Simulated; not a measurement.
## ZnSe (Stilleite) under uniaxial strain along [110]

How do the gap, the valleys and the masses of ZnSe (Stilleite) change under stress along [110]?

Calculated with an electronic-structure code; DFT r2SCAN, spin-orbit coupling, plane waves, PAW; PAW set soft_1.

## Step 1: The starting structure

It takes space group F-43m (No. 216, cubic). Conventional cell: a = 5.668 Å, b = 5.668 Å, c = 5.668 Å, α = 90.00°, β = 90.00°, γ = 90.00°. Zn has 4 Se at 2.45 Å nearest. Nearest to Se lie 4 Zn at 2.45 Å. Farther neighbours and most contacts between anions are not listed.

## Step 2: Tight relaxation

The runs that follow take small differences, which need a base closer to rest than an ordinary relaxation gives.

File input.yaml:

```yaml
crystal:
  lattice:
    - [0.0, 2.8338, 2.8338]
    - [2.8338, 0.0, 2.8338]
    - [2.8338, 2.8338, 0.0]
  atoms:
    - { symbol: Zn, position: [0.0, 0.0, 0.0] }
    - { symbol: Se, position: [0.75, 0.75, 0.75] }
kpoints:
  mp_grid: { grid: [6, 6, 6] }
hamiltonian:
  xc: r2scan
  pseudopotentials: { kind: paw_fr, paw: { folder: soft_1 } }
scf:
  occupations: { method: fixed }
output:
  forces: true
  stress: true
  eigenvalues: true
magnetization:
  noncollinear: true
  spin_orbit: true
relax:
  adjacent_minimum: "off"
  f_tol: 0.001
  max_steps: 60
  cell: { stress_tol: 0.01 }
```

Command:

```sh
dft run input.yaml --threads 4 --pin off --max-ram 9216MiB --backend cpu --events-out ev --progress --plain --runs-dir out
```

Numbers of over 12 decimals in the logs are rounded to 6 here.

The program printed:

```text
Engine: dft, x86_64-unknown-linux-gnu
Pseudopotentials: kind: paw_fr
Pseudopotential: Zn, paw, valence charge 12, recommended cutoff 500 eV (meta_gga), soft_1/Zn.paw
Pseudopotential: Se, paw, valence charge 16, recommended cutoff 500 eV (meta_gga), soft_1/Se.paw
Functional definition: r2SCAN
  parameter k0 = 0.174
  parameter k1 = 0.065
  parameter a1 = 4.9479
[...]
--- Relaxed structure (2 steps of the walk, 2 accepted, 1 SCFs on fresh bases) ---
  F+E_penalty+E_count = -8799.99473220 eV   max|allowed force component| = 2.299e-17 eV/Å   (the final SCF, on the basis selected at the relaxed cell)
  cell:  # Å, volume = 45.4957 Å³
    - [0, 2.833437, 2.833437]
    - [2.833437, 0, 2.833437]
    - [2.833437, 2.833437, 0]
  atoms:
    - { symbol: Zn, position: [0, 0, 0] }
    - { symbol: Se, position: [0.75, 0.75, 0.75] }
[key lines of the parts left out:]
SCF converged after 6 iterations
Magnetization: |M| = 0.0000 μB,  M = (+0.0000, +0.0000, +0.0000) μB
Free energy (F): -8799.994732 eV
Fermi energy:    6.356276 eV
P = ⅓ Tr σ = -0.0069 GPa (-0.069 kbar)
```

The job ended after 22 s (4 threads of Intel Xeon at 2.70GHz, shared host; peak memory 0.74 GiB).

Little changed from the start: no atom moved by 0.005 Å and no cell edge by 0.1 %.

Numbers from this step:

| Quantity | Value |
| --- | --- |
| free energy | -8799.9947 eV |
| pressure | -0.006908 GPa |
| energy per atom | -4399.9974 eV |
| volume per atom | 22.75 Å³/atom |
| VBM k | 0, 0, 0 |
| CBM k | 0, 0, 0 |
| gap on the ground-state mesh | 1.739 eV |
| direct gap on the ground-state mesh | 1.739 eV |

## Step 3: Cell, strain +0 %

A single point: the atoms stay put, and the electrons are solved self-consistently.

The unstrained member of the series.

input.yaml, the sections that differ from step 2:

```yaml
crystal:
  lattice:
    - [0.0, 2.8334372937, 2.8334372937]
    - [2.8334372937, 0.0, 2.8334372937]
    - [2.8334372937, 2.8334372937, 0.0]
  atoms:
    - { symbol: Zn, position: [0.0, 0.0, 0.0] }
    - { symbol: Se, position: [0.75, 0.75, 0.75] }
scf:
  occupations: { method: gaussian, width: 0.02 }
# kpoints, hamiltonian, output, magnetization: as in step 2
# relax: removed
```

The program printed:

```text
[...]
Crystal: 2 atoms, lattice volume = 45.496 Å³
Basis set: ecut = 500 eV, 1139 PW (Γ), exchange–correlation on 120×120×120 points (64 copies of the dense FFT grid, shifted against one another)
Bands: 36, of which v1, the nominal top of the filled ones, is band 28 counted from 1 (27 counted from 0)
[...]
k-point 0: bands = [... 24 lower, 6.3563, 6.3563, 6.3563, 6.3563, 8.0950, 8.0950, 12.4572, 12.4572, ... 4 higher]
  k-point 1: bands = [... 24 lower, 5.8645, 5.8645, 6.0903, 6.1024, 9.3003, 9.3003, 12.6045, 12.6045, ... 4 higher]
  k-point 2: bands = [... 24 lower, 5.4271, 5.4271, 5.6480, 5.6599, 9.4283, 9.4283, 13.1807, 13.1807, ... 4 higher]
  k-point 15: bands = [... 24 lower, 3.4469, 3.5839, 3.6701, 3.6744, 11.0620, 11.0833, 11.4575, 11.5532, ... 4 higher]
[key lines of the parts left out:]
SCF converged after 8 iterations
Magnetization: |M| = 0.0000 μB,  M = (+0.0000, +0.0000, +0.0000) μB
Free energy (F): -8799.994732 eV
Fermi energy:    7.225738 eV
P = ⅓ Tr σ = -0.0070 GPa (-0.070 kbar)
```

Run time: 7.9 s. Hardware: 4 threads; peak memory 0.7 GiB; 25 s of CPU time.

The pressure is -0.01 GPa.

The run ends at a pressure of -0.01 GPa.

## Step 4: Band edges, strain +0 %

Central differences along 13 directions give the curvature at each extremum. Two step lengths are used, which the caption names.

input.yaml, the sections that differ from step 3:

```yaml
scf:
  occupations: { method: gaussian, width: 0.01 }
  n_extra_bands: 16
output:
  eigenvalues: true
  eigenstates:
    kpoints:
      - [0.0, 0.0, 0.0]
      - [0.0, 0.003607644, 0.003607644]
      - [0.003607644, 0.0, 0.003607644]
      - [0.003607644, 0.003607644, 0.0]
      - [0.00255099, 0.00255099, 0.00510198]
      - [-0.00255099, 0.00255099, 0.0]
      - [0.00255099, 0.00510198, 0.00255099]
      - [-0.00255099, 0.0, 0.00255099]
      [... 98 more points cut here ...]
checkpoint:
  read: start.run
  write: ck
  compress: false
  write_wavefunctions: false
  write_every: 100000
# crystal, kpoints, hamiltonian, magnetization: as in step 3
```

The program printed:

```text
[...]
Crystal: 2 atoms, lattice volume = 45.496 Å³
Basis set: ecut = 500 eV, 1139 PW (Γ), exchange–correlation on 120×120×120 points (64 copies of the dense FFT grid, shifted against one another)
Bands: 44, of which v1, the nominal top of the filled ones, is band 28 counted from 1 (27 counted from 0)
Symmetry: 24 space group operations + 24 with time reversal
[...]
k-point 0: bands = [... 24 lower, 6.3563, 6.3563, 6.3563, 6.3563, 8.0950, 8.0950, 12.4572, 12.4572, ... 12 higher]
  k-point 1: bands = [... 24 lower, 5.8645, 5.8645, 6.0903, 6.1024, 9.3003, 9.3003, 12.6045, 12.6045, ... 12 higher]
  k-point 2: bands = [... 24 lower, 5.4271, 5.4271, 5.6480, 5.6599, 9.4283, 9.4283, 13.1807, 13.1807, ... 12 higher]
  k-point 15: bands = [... 24 lower, 3.4469, 3.5839, 3.6701, 3.6744, 11.0620, 11.0833, 11.4575, 11.5532, ... 12 higher]
[key lines of the parts left out:]
SCF converged after 3 iterations
Magnetization: |M| = 0.0000 μB,  M = (+0.0000, +0.0000, +0.0000) μB
Free energy (F): -8799.994732 eV
Fermi energy:    7.225682 eV
```

Elapsed: 21 s, on 4 threads; peak memory 0.74 GiB; 79 s of CPU time.

Principal masses from central differences at 0.008 and 0.03 1/Å; none where several bands meet, where no mass tensor could be fitted or where the gap at the point is too small for a parabola. Band extrema:

```
      band  point  k1  k2  k3  valleys in the zone  degeneracy  E - E_VBM (eV)  direct gap there (eV)  m1 (m_e)  m2 (m_e)  m3 (m_e)  DOS mass of one valley (m_e)  conductivity mass (m_e)  non-parabolicity (1/eV)
conduction      Γ   0   0   0                    1           2           1.739                  1.739     0.123     0.123     0.123                         0.123                    0.123                        -
   valence      Γ   0   0   0                    1           4               0                  1.739         -         -         -                             -                        -                        -
```

The gap is 1.739 eV.

## Step 5: Cell, strain -0.5 %

The strain along the axis is imposed. The two axes across it are adjusted in a few runs until their stresses vanish, with the ions relaxed where symmetry leaves them free; the last run is shown.

The cell differs from the one that the last finished run ended in (c 4.007 → 3.987 Å).

input.yaml, the sections that differ from step 4:

```yaml
crystal:
  lattice:
    - [-0.0070417544, 2.8263118616, 2.8416170775]
    - [2.8263118616, -0.0070417544, 2.8416170775]
    - [2.8192701072, 2.8192701072, 0.0]
  atoms:
    - { symbol: Zn, position: [0.0, 0.0, 0.0] }
    - { symbol: Se, position: [0.75, 0.75, 0.75] }
scf:
  occupations: { method: gaussian, width: 0.02 }
output:
  forces: true
  stress: true
  eigenvalues: true
relax:
  adjacent_minimum: "off"
  f_tol: 0.001
  max_steps: 60
# kpoints, hamiltonian, magnetization: as in step 4
# checkpoint: removed
```

The program printed:

```text
[...]
k-point 45: bands = [... 24 lower, 3.9483, 3.9483, 4.1281, 4.1281, 9.6092, 9.6092, 10.1748, 10.1748, ... 4 higher]
--- Relaxed structure (4 steps of the walk, 4 accepted, 0 SCFs on fresh bases) ---
  F+E_penalty+E_count = -8799.99445977 eV   max|allowed force component| = 2.024e-4 eV/Å
  atoms:
    - { symbol: Zn, position: [0.000421724, 0.000421724, -0.000421724] }
    - { symbol: Se, position: [0.749578, 0.749578, 0.750422] }
[key lines of the parts left out:]
SCF converged after 2 iterations
Magnetization: |M| = 0.0000 μB,  M = (+0.0000, +0.0000, +0.0000) μB
Free energy (F): -8799.994460 eV
Fermi energy:    7.265226 eV
P = ⅓ Tr σ = 0.1338 GPa (1.338 kbar)
```

Elapsed: 54 s, on 4 threads; peak memory 0.81 GiB.

Hardly anything moved in the relaxation; the energy changed by under 0.2 meV an atom.

With a free strain of -0.00 % and +0.29 %, built into this cell, the stress on the free axes is gone.

## Step 6: Band edges, strain -0.5 %

File input.yaml:

```yaml
crystal:
  lattice:
    - [-0.0070417544, 2.8263118616, 2.8416170775]
    - [2.8263118616, -0.0070417544, 2.8416170775]
    - [2.8192701072, 2.8192701072, 0.0]
  atoms:
    - { symbol: Zn, position: [0.0004217244, 0.0004217244, -0.0004217244] }
    - { symbol: Se, position: [0.7495782756, 0.7495782756, 0.7504217244] }
kpoints:
  mp_grid: { grid: [6, 6, 6] }
hamiltonian:
  xc: r2scan
  pseudopotentials: { kind: paw_fr, paw: { folder: soft_1 } }
scf:
  occupations: { method: gaussian, width: 0.01 }
  n_extra_bands: 16
output:
  eigenvalues: true
  eigenstates:
    kpoints:
      - [0.0, 0.0, 0.0]
      - [-8.966e-06, 0.003598572, 0.003589606]
      - [0.003598572, -8.966e-06, 0.003589606]
      - [0.003618059, 0.003618059, 0.0]
      - [0.002538235, 0.002538235, 0.00507647]
      - [-0.002550914, 0.002550914, 0.0]
      - [0.002552014, 0.005102929, 0.002538235]
      - [-0.002564694, -1.378e-05, 0.002538235]
      [... 98 more points cut here ...]
magnetization:
  noncollinear: true
  spin_orbit: true
checkpoint:
  read: start.run
  write: ck
  compress: false
  write_wavefunctions: false
  write_every: 100000
```

The program printed:

```text
[...]
Crystal: 2 atoms, lattice volume = 45.398 Å³
Basis set: ecut = 500 eV, 1155 PW (Γ), exchange–correlation on 120×120×120 points (64 copies of the dense FFT grid, shifted against one another)
Bands: 44, of which v1, the nominal top of the filled ones, is band 28 counted from 1 (27 counted from 0)
Symmetry: 4 space group operations + 4 with time reversal
[...]
k-point 0: bands = [... 24 lower, 6.3742, 6.3742, 6.3974, 6.3974, 8.1331, 8.1331, 12.4814, 12.4814, ... 12 higher]
  k-point 1: bands = [... 24 lower, 5.8852, 5.8881, 6.1119, 6.1241, 9.3294, 9.3298, 12.6436, 12.6497, ... 12 higher]
  k-point 2: bands = [... 24 lower, 5.4449, 5.4459, 5.6661, 5.6781, 9.4448, 9.4453, 13.1968, 13.1969, ... 12 higher]
  k-point 45: bands = [... 24 lower, 3.9483, 3.9483, 4.1281, 4.1281, 9.6092, 9.6092, 10.1748, 10.1748, ... 12 higher]
[key lines of the parts left out:]
SCF converged after 3 iterations
Magnetization: |M| = 0.0000 μB,  M = (+0.0000, +0.0000, +0.0000) μB
Free energy (F): -8799.994460 eV
Fermi energy:    7.265227 eV
```

Run time: 28 s. Hardware: 4 threads; peak memory 0.81 GiB.

Principal masses from central differences at 0.008 and 0.03 1/Å; none where several bands meet, where no mass tensor could be fitted or where the gap at the point is too small for a parabola; none for the valence maximum, since another band lies close below it and the curvature changes within a few kT or between the two step lengths. Band extrema:

```
      band  point  k1  k2  k3  valleys in the zone  degeneracy  E - E_VBM (eV)  direct gap there (eV)  m1 (m_e)  m2 (m_e)  m3 (m_e)  DOS mass of one valley (m_e)  conductivity mass (m_e)  non-parabolicity (1/eV)
conduction      Γ   0   0   0                    1           2           1.736                  1.736     0.122     0.123     0.124                         0.123                    0.123                        -
   valence      Γ   0   0   0                    1           2               0                  1.736         -         -         -                             -                        -                        -
```

The gap is 1.736 eV, -3 meV against the first member of the series.

## Step 7: Cell, strain +0.5 %

The cell differs from the one that the last finished run ended in (c 3.987 → 4.027 Å, α 60.2 → 59.8°, β 60.2 → 59.8°; other edges change by under 0.2 %).

input.yaml, the sections that differ from step 6:

```yaml
crystal:
  lattice:
    - [0.0070417544, 2.8405627257, 2.8252575099]
    - [2.8405627257, 0.0070417544, 2.8252575099]
    - [2.8476044801, 2.8476044801, 0.0]
  atoms:
    - { symbol: Zn, position: [0.0, 0.0, 0.0] }
    - { symbol: Se, position: [0.75, 0.75, 0.75] }
scf:
  occupations: { method: gaussian, width: 0.02 }
output:
  forces: true
  stress: true
  eigenvalues: true
relax:
  adjacent_minimum: "off"
  f_tol: 0.001
  max_steps: 60
# kpoints, hamiltonian, magnetization: as in step 6
# checkpoint: removed
```

The program printed:

```text
[...]
Crystal: 2 atoms, lattice volume = 45.593 Å³
Basis set: ecut = 500 eV, 1159 PW (Γ), exchange–correlation on 120×120×120 points (64 copies of the dense FFT grid, shifted against one another)
Bands: 36, of which v1, the nominal top of the filled ones, is band 28 counted from 1 (27 counted from 0)
[...]
k-point 45: bands = [... 24 lower, 3.8678, 3.8678, 4.0462, 4.0462, 9.5256, 9.5256, 10.0464, 10.0464, ... 4 higher]
--- Relaxed structure (4 steps of the walk, 4 accepted, 0 SCFs on fresh bases) ---
  F+E_penalty+E_count = -8799.99445356 eV   max|allowed force component| = 1.970e-4 eV/Å
  atoms:
    - { symbol: Zn, position: [-0.000416382, -0.000416382, 0.000416382] }
    - { symbol: Se, position: [0.750416, 0.750416, 0.749584] }
[key lines of the parts left out:]
SCF converged after 2 iterations
Magnetization: |M| = 0.0000 μB,  M = (+0.0000, +0.0000, +0.0000) μB
Free energy (F): -8799.994454 eV
Fermi energy:    7.197590 eV
P = ⅓ Tr σ = -0.1453 GPa (-1.453 kbar)
```

Wall time 53 s (4 threads); peak memory 0.82 GiB; 3.2 min of CPU time.

Hardly anything moved in the relaxation; the energy changed by under 0.2 meV an atom.

With a free strain of +0.00 % and -0.29 %, built into this cell, the stress on the free axes is gone.

## Step 8: Band edges, strain +0.5 %

File input.yaml:

```yaml
crystal:
  lattice:
    - [0.0070417544, 2.8405627257, 2.8252575099]
    - [2.8405627257, 0.0070417544, 2.8252575099]
    - [2.8476044801, 2.8476044801, 0.0]
  atoms:
    - { symbol: Zn, position: [-0.0004163821, -0.0004163821, 0.0004163821] }
    - { symbol: Se, position: [0.7504163821, 0.7504163821, 0.7495836179] }
kpoints:
  mp_grid: { grid: [6, 6, 6] }
hamiltonian:
  xc: r2scan
  pseudopotentials: { kind: paw_fr, paw: { folder: soft_1 } }
scf:
  occupations: { method: gaussian, width: 0.01 }
  n_extra_bands: 16
output:
  eigenvalues: true
  eigenstates:
    kpoints:
      - [0.0, 0.0, 0.0]
      - [8.966e-06, 0.003616717, 0.003625683]
      - [0.003616717, 8.966e-06, 0.003625683]
      - [0.00359723, 0.00359723, 0.0]
      - [0.002563745, 0.002563745, 0.00512749]
      - [-0.002551065, 0.002551065, 0.0]
      - [0.002549965, 0.00510103, 0.002563745]
      - [-0.002537286, 1.378e-05, 0.002563745]
      [... 98 more points cut here ...]
magnetization:
  noncollinear: true
  spin_orbit: true
checkpoint:
  read: start.run
  write: ck
  compress: false
  write_wavefunctions: false
  write_every: 100000
```

The program printed:

```text
[...]
Crystal: 2 atoms, lattice volume = 45.593 Å³
Basis set: ecut = 500 eV, 1159 PW (Γ), exchange–correlation on 120×120×120 points (64 copies of the dense FFT grid, shifted against one another)
Bands: 44, of which v1, the nominal top of the filled ones, is band 28 counted from 1 (27 counted from 0)
Symmetry: 4 space group operations + 4 with time reversal
[...]
k-point 0: bands = [... 24 lower, 6.3172, 6.3172, 6.3384, 6.3384, 8.0568, 8.0568, 12.4256, 12.4256, ... 12 higher]
  k-point 1: bands = [... 24 lower, 5.8414, 5.8443, 6.0692, 6.0812, 9.2707, 9.2711, 12.5568, 12.5625, ... 12 higher]
  k-point 2: bands = [... 24 lower, 5.4086, 5.4095, 5.6307, 5.6425, 9.4117, 9.4121, 13.1612, 13.1613, ... 12 higher]
  k-point 45: bands = [... 24 lower, 3.8678, 3.8678, 4.0462, 4.0462, 9.5256, 9.5256, 10.0464, 10.0464, ... 12 higher]
[key lines of the parts left out:]
SCF converged after 3 iterations
Magnetization: |M| = 0.0000 μB,  M = (+0.0000, +0.0000, +0.0000) μB
Free energy (F): -8799.994454 eV
Fermi energy:    7.197591 eV
```

Elapsed: 25 s, on 4 threads; peak memory 0.81 GiB.

Principal masses from central differences at 0.008 and 0.03 1/Å; none where several bands meet, where no mass tensor could be fitted or where the gap at the point is too small for a parabola; none for the valence maximum, since another band lies close below it and the curvature changes within a few kT or between the two step lengths. Band extrema:

```
      band  point  k1  k2  k3  valleys in the zone  degeneracy  E - E_VBM (eV)  direct gap there (eV)  m1 (m_e)  m2 (m_e)  m3 (m_e)  DOS mass of one valley (m_e)  conductivity mass (m_e)  non-parabolicity (1/eV)
conduction      Γ   0   0   0                    1           2           1.718                  1.718     0.121     0.122     0.123                         0.122                    0.122                        -
   valence      Γ   0   0   0                    1           2               0                  1.718         -         -         -                             -                        -                        -
```

The gap is 1.718 eV, -20 meV against the first member of the series.

## Step 9: Cell, strain -1 %

The cell differs from the one that the last finished run ended in (c 4.027 → 3.967 Å, α 59.8 → 60.3°, β 59.8 → 60.3°; other edges change by under 0.2 %).

input.yaml, the sections that differ from step 8:

```yaml
crystal:
  lattice:
    - [-0.0140835088, 2.8191864295, 2.8497968612]
    - [2.8191864295, -0.0140835088, 2.8497968612]
    - [2.8051029207, 2.8051029207, 0.0]
  atoms:
    - { symbol: Zn, position: [0.0, 0.0, 0.0] }
    - { symbol: Se, position: [0.75, 0.75, 0.75] }
scf:
  occupations: { method: gaussian, width: 0.02 }
output:
  forces: true
  stress: true
  eigenvalues: true
relax:
  adjacent_minimum: "off"
  f_tol: 0.001
  max_steps: 60
# kpoints, hamiltonian, magnetization: as in step 8
# checkpoint: removed
```

The program printed:

```text
[...]
Crystal: 2 atoms, lattice volume = 45.298 Å³
Basis set: ecut = 500 eV, 1163 PW (Γ), exchange–correlation on 120×120×120 points (64 copies of the dense FFT grid, shifted against one another)
Bands: 36, of which v1, the nominal top of the filled ones, is band 28 counted from 1 (27 counted from 0)
[...]
k-point 45: bands = [... 24 lower, 3.9788, 3.9788, 4.1816, 4.1816, 9.6435, 9.6435, 10.2493, 10.2493, ... 4 higher]
--- Relaxed structure (4 steps of the walk, 4 accepted, 0 SCFs on fresh bases) ---
  F+E_penalty+E_count = -8799.99357536 eV   max|allowed force component| = 4.165e-4 eV/Å
  atoms:
    - { symbol: Zn, position: [0.00084884, 0.00084884, -0.00084884] }
    - { symbol: Se, position: [0.749151, 0.749151, 0.750849] }
[key lines of the parts left out:]
SCF converged after 2 iterations
Magnetization: |M| = 0.0000 μB,  M = (+0.0000, +0.0000, +0.0000) μB
Free energy (F): -8799.993575 eV
Fermi energy:    7.305737 eV
P = ⅓ Tr σ = 0.2765 GPa (2.765 kbar)
```

It took 45 s on 4 threads; peak memory 0.81 GiB; 2.7 min of CPU time.

No atom moved by 0.005 Å in the relaxation.

With a free strain of -0.01 % and +0.58 %, built into this cell, the stress on the free axes is gone.

(Continued in part 2 of 3.)

[Launcher and loader lines and one remark on files are left out of these logs.]

[Logs are printed without paths, hosts, clocks, repeated set-up lines and the standing remarks that a program may print on its own settings, such as how far it seeks lower states.]

[Hosts, paths, dates, database ids (printed as entryN), source tags and the programs' standing remarks are cut or masked in the printed files.]
